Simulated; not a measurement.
# SiC (F-43m): Nb_Si, q = +1, part 2 of 2

How does the lattice of SiC (F-43m) respond to Nb_Si at charge +1, and which states lie at the filling edge? The model is a cell of 54 host atoms with 1 Si taken out and 1 Nb put in.

Plane-wave PAW DFT, r2SCAN; relaxation and single points of a defect supercell at fixed charge in a uniform background.

So far: The structure; Relaxing the atoms, r2SCAN.

## 3. Single point

Level of this step: plane-wave PAW DFT, r2SCAN; single point of a charged defect supercell on the structure relaxed with r2SCAN; PAW set soft_1.

This run also reports how far each state near the gap is spread.

File qp1.point/input.yaml:

```yaml
crystal:
  checkpoint: "../qp1.relax.run"
  host: checkpoint
total_charge: 1
basis:
  ecutwfc: 500
  xc_grid: 2
hamiltonian:
  xc: r2scan
  pseudopotentials: { kind: paw, paw: { folder: soft_1 } }
kpoints:
  mp_grid: { grid: [2, 2, 2], shift: [0.5, 0.5, 0.5] }
scf:
  occupations: { method: fixed }
  max_iter: 80
output:
  forces: true
  eigenvalues: true
  charged_corrections:
    epsilon: 7.06
    static_epsilon: 10.43
    defect_position: [0.333333, 0.666667, 0.666667]
  eigenstates: { localisation: true }
  populations: true
checkpoint:
  read: "../qp1.relax.run"
  write: "../qp1.point.run"
  compress: false
  write_wavefunctions: false
  write_every: 100000
```

Command:

```sh
$ dft run input.yaml --threads 4 --pin off --max-ram 7536MiB --backend cpu --events-out ev --progress --plain --runs-dir out
```

Numbers of over 12 decimals in the logs are rounded to 6 here.

The program printed:

```text
[...]
crystal.checkpoint: the structure is that of <dir>, a `relax` run, at its step 5: its result, under r2scan at a charge of 1 e; 54 atoms read, 0 with a starting moment; crystal.structure_sha256 for this input is
[...]
Crystal: 54 atoms, lattice volume = 558.142 Å³
Basis set: ecut = 500 eV, 14163 PW (Γ), exchange–correlation on 144×144×144 points (8 copies of the dense FFT grid, shifted against one another)
Bands: 166, of which v1, the nominal top of the filled ones, is band 112 counted from 1 (111 counted from 0)
Symmetry: 1 space group operations
[...]
k-points: 4 of 8 (time reversal used)
[...]
SCF iter   1: F=—  HF=-27998.838536 eV  |F-HF|=—  |Δ(HF+E_count)|=         —  Δρ=1.60e-6  dr2=1.27e-8  dr2_τ=5.96e-10  ethr=1.79e-11  ⟨swp⟩=3.0  Hψ=1560  notcnv=0
[...]
SCF iter   2: F=-27998.838536 eV  HF=-27998.838536 eV  |F-HF|=2.27e-9  |Δ(HF+E_count)|=   4.07e-9  Δρ=1.03e-6  dr2=5.28e-9  dr2_τ=1.08e-10  ethr=5.66e-12  ⟨swp⟩=3.0  Hψ=1141  notcnv=0
SCF 1 converged in 2 iterations: F = -27998.838536 eV  dr2 = 5.28e-9
[...]
SCF converged after 2 iterations
Free energy (F): -27998.838536 eV
[...]
Internal energy: -27998.838536 eV  (E = F + TS)
E sigma→0 (E₀):  -27998.838536 eV
Fermi energy:    9.543339 eV
[...]
--- Forces (eV/Å), atoms counted from 1 ---
  atom   1  Si     0.00334577    -0.00187639    -0.00337858
  atom   2  C      0.00111905    -0.00196480    -0.00110273
  [... 14 atoms left out ...]
  atom  17  Si     0.00226333     0.00322485     0.00304271
  atom  18  C      0.00021572     0.00086498    -0.00042653
  [... 10 atoms left out ...]
  atom  29  Si     0.00009941     0.00242065    -0.00069448
  atom  30  C      0.00577822    -0.00548393     0.00091242
  [... 2 atoms left out ...]
  atom  33  Si     0.00293903     0.00230147     0.00229097
  atom  34  C     -0.00010263    -0.00179502    -0.00059074
  atom  35  Nb    -0.00423114     0.00355950    -0.00354880
  atom  36  C      0.00305106    -0.00068684     0.00220630
  [... 10 atoms left out ...]
  atom  47  Si    -0.00176368     0.00066668    -0.00269248
  [... 3 atoms left out ...]
  atom  51  Si     0.00142969    -0.00238678    -0.00467547
  [... 3 atoms left out ...]
  max |Σ_I F_I| component: 4.30e-3 eV/Å
--- Charged-cell corrections in eV (Makov–Payne, q = +1.000 e, ε = 7.060 of the electrons, 10.430 with the ions) ---
[...]
E_corr1          = +0.357746  (monopole, q²α_M/2εL)
  F Makov-Payne    = n/a  (the rows are of the electrons' constant alone; dft place-levels tells what screens the charge)
[...]
--- Band table (eV) ---
[...]
[... further k-points left out ...]
--- Löwdin populations: 54 sites ---
  site symbol       q [e]
     0     Si      2.9355
     1      C      4.9621
  [... 14 atoms left out ...]
    16     Si      2.9347
    17      C      4.8949
  [... 10 atoms left out ...]
    28     Si      2.9347
    29      C      4.8950
  [... 2 atoms left out ...]
    32     Si      2.9347
    33      C      4.8949
    34     Nb     11.8790
    35      C      4.8956
  [... 10 atoms left out ...]
    46     Si      2.9362
  [... 3 atoms left out ...]
    50     Si      2.9362
  [... 3 atoms left out ...]
  spilling = 0.009561 (of n_electrons = 224.000000)
```

It took 23 s on 4 threads of Arm Neoverse V1, shared host; peak memory 2.4 GiB; 88 s of CPU time.

From eigenstates.tsv, first k-point; energies on the run's zero. The participation number counts the atoms that a state is spread over, of 54; bands count from 0.

| spin | band | energy (eV) | occupation | participation | largest share on | share |
| --- | --- | --- | --- | --- | --- | --- |
| both | 106 | 8.838 | 2.00 | 36.9 | C6 | 0.04 |
| both | 107 | 8.984 | 2.00 | 39.6 | C38 | 0.05 |
| both | 108 | 9.054 | 2.00 | 40.5 | C54 | 0.05 |
| both | 109 | 9.054 | 2.00 | 40.5 | C24 | 0.05 |
| both | 110 | 9.543 | 2.00 | 35.1 | C10 | 0.05 |
| both | 111 | 9.543 | 2.00 | 35.1 | C10 | 0.05 |
| both | 112 | 11.867 | 0.00 | 3.8 | Nb35 | 0.50 |
| both | 113 | 11.868 | 0.00 | 3.8 | Nb35 | 0.50 |
| both | 114 | 12.405 | 0.00 | 33.4 | Nb35 | 0.10 |
| both | 115 | 12.625 | 0.00 | 43.8 | Nb35 | 0.07 |
| both | 116 | 12.625 | 0.00 | 43.8 | Nb35 | 0.07 |

Under r2SCAN at the first k-point of a 2×2×2 shifted mesh, the highest filled state is spread over 35 of 54 atoms, and the lowest empty one, 2.32 eV above it, is spread over 4 of 54 atoms.

Valence electrons by atom (Löwdin), nearest atoms first, with the excess over far atoms of the same element, which can also hold differences between inequivalent host sites (the log counts sites from 0):

| atom | distance from the centre (Å) | electrons | excess |
| --- | --- | --- | --- |
| Nb35 | 0.01 | 11.879 | - |
| C34 | 2.01 | 4.895 | -0.063 |
| C30 | 2.01 | 4.895 | -0.063 |
| C18 | 2.01 | 4.895 | -0.063 |
| C36 | 2.02 | 4.896 | -0.063 |
| Si33 | 3.11 | 2.935 | 0.002 |
| Si29 | 3.11 | 2.935 | 0.002 |
| Si17 | 3.11 | 2.935 | 0.002 |

From the caveats of place-levels on the r2SCAN run of this state at a 2×2×2 shifted mesh, each cut to its opening words:

- charge +1: it parts from the run at its places by a charge that spreads by about 1.9 Å along one vector (1.3 Å or more is wide), by its potential at epsilon 7.06, taken [...]

## 4. Results

```yaml
charge: +1
total_moment: none, the run has no spin polarisation
energy_gained_in_the_first_finished_relaxation_of_this_state_as_set_up: 2.54 eV, from the randomly displaced start
largest_displacement_from_the_ideal_sites: 0.13 Å
neighbours_of_nb35: C 2.01, C 2.01, C 2.01, C 2.02, Si 3.11, Si 3.11, Si 3.11, Si 3.12, Si 3.12, Si 3.12, Si 3.12, Si 3.12, Si 3.12, Si 3.12 Å
move_of_nb35_off_its_site: 0.00 Å
highest_filled_state_at_the_first_k_point: spread over 35 of 54 atoms
lowest_empty_state_at_the_first_k_point: 2.32 eV above it, spread over 4 of 54 atoms
```

In words: At charge +1 the cell relaxes by 2.54 eV from its start (a figure that depends in part on that start) in its first finished relaxation; after the last one (r2SCAN) atoms stand up to 0.13 Å from the ideal sites; at the first k-point the highest filled state is spread over 35 of 54 atoms and the lowest empty one lies 2.32 eV above it. place-levels (r2SCAN) holds charge +1 at 0 μB (lowest) and 2 μB (2.21 eV over the lowest), and puts (+1/0) at 1.76 eV (with band filling) (no change of the lowest state) above the valence top, with a gap of 1.71 eV. The energy fell by 2.541 eV from the randomly displaced start; against the sites as typed, C36 ends farthest off, by 0.13 Å, once the mean shift is taken out. Against a neutral run at the same places, place-levels reads the difference in charge as wide (1.88 Å where it is widest against the cell, wide from 1.31 Å); the carrier so read can be that of either run. Keep in mind: r2SCAN makes the gap too small and tends to spread out bound carriers.

[Logs are printed without paths, hosts, clocks, repeated set-up lines and the standing remarks that a program may print on its own settings, such as how far it seeks lower states.]

[Hosts, paths, dates, database ids (printed as entryN), source tags and the programs' standing remarks are cut or masked in the printed files.]

[A defect's name tells the site on which it was built; relaxed atoms can leave that site.]

[For some hosts the program warned that the k-mesh of the response run may be too coarse for force constants and the static dielectric constant; such warnings are not shown here.]
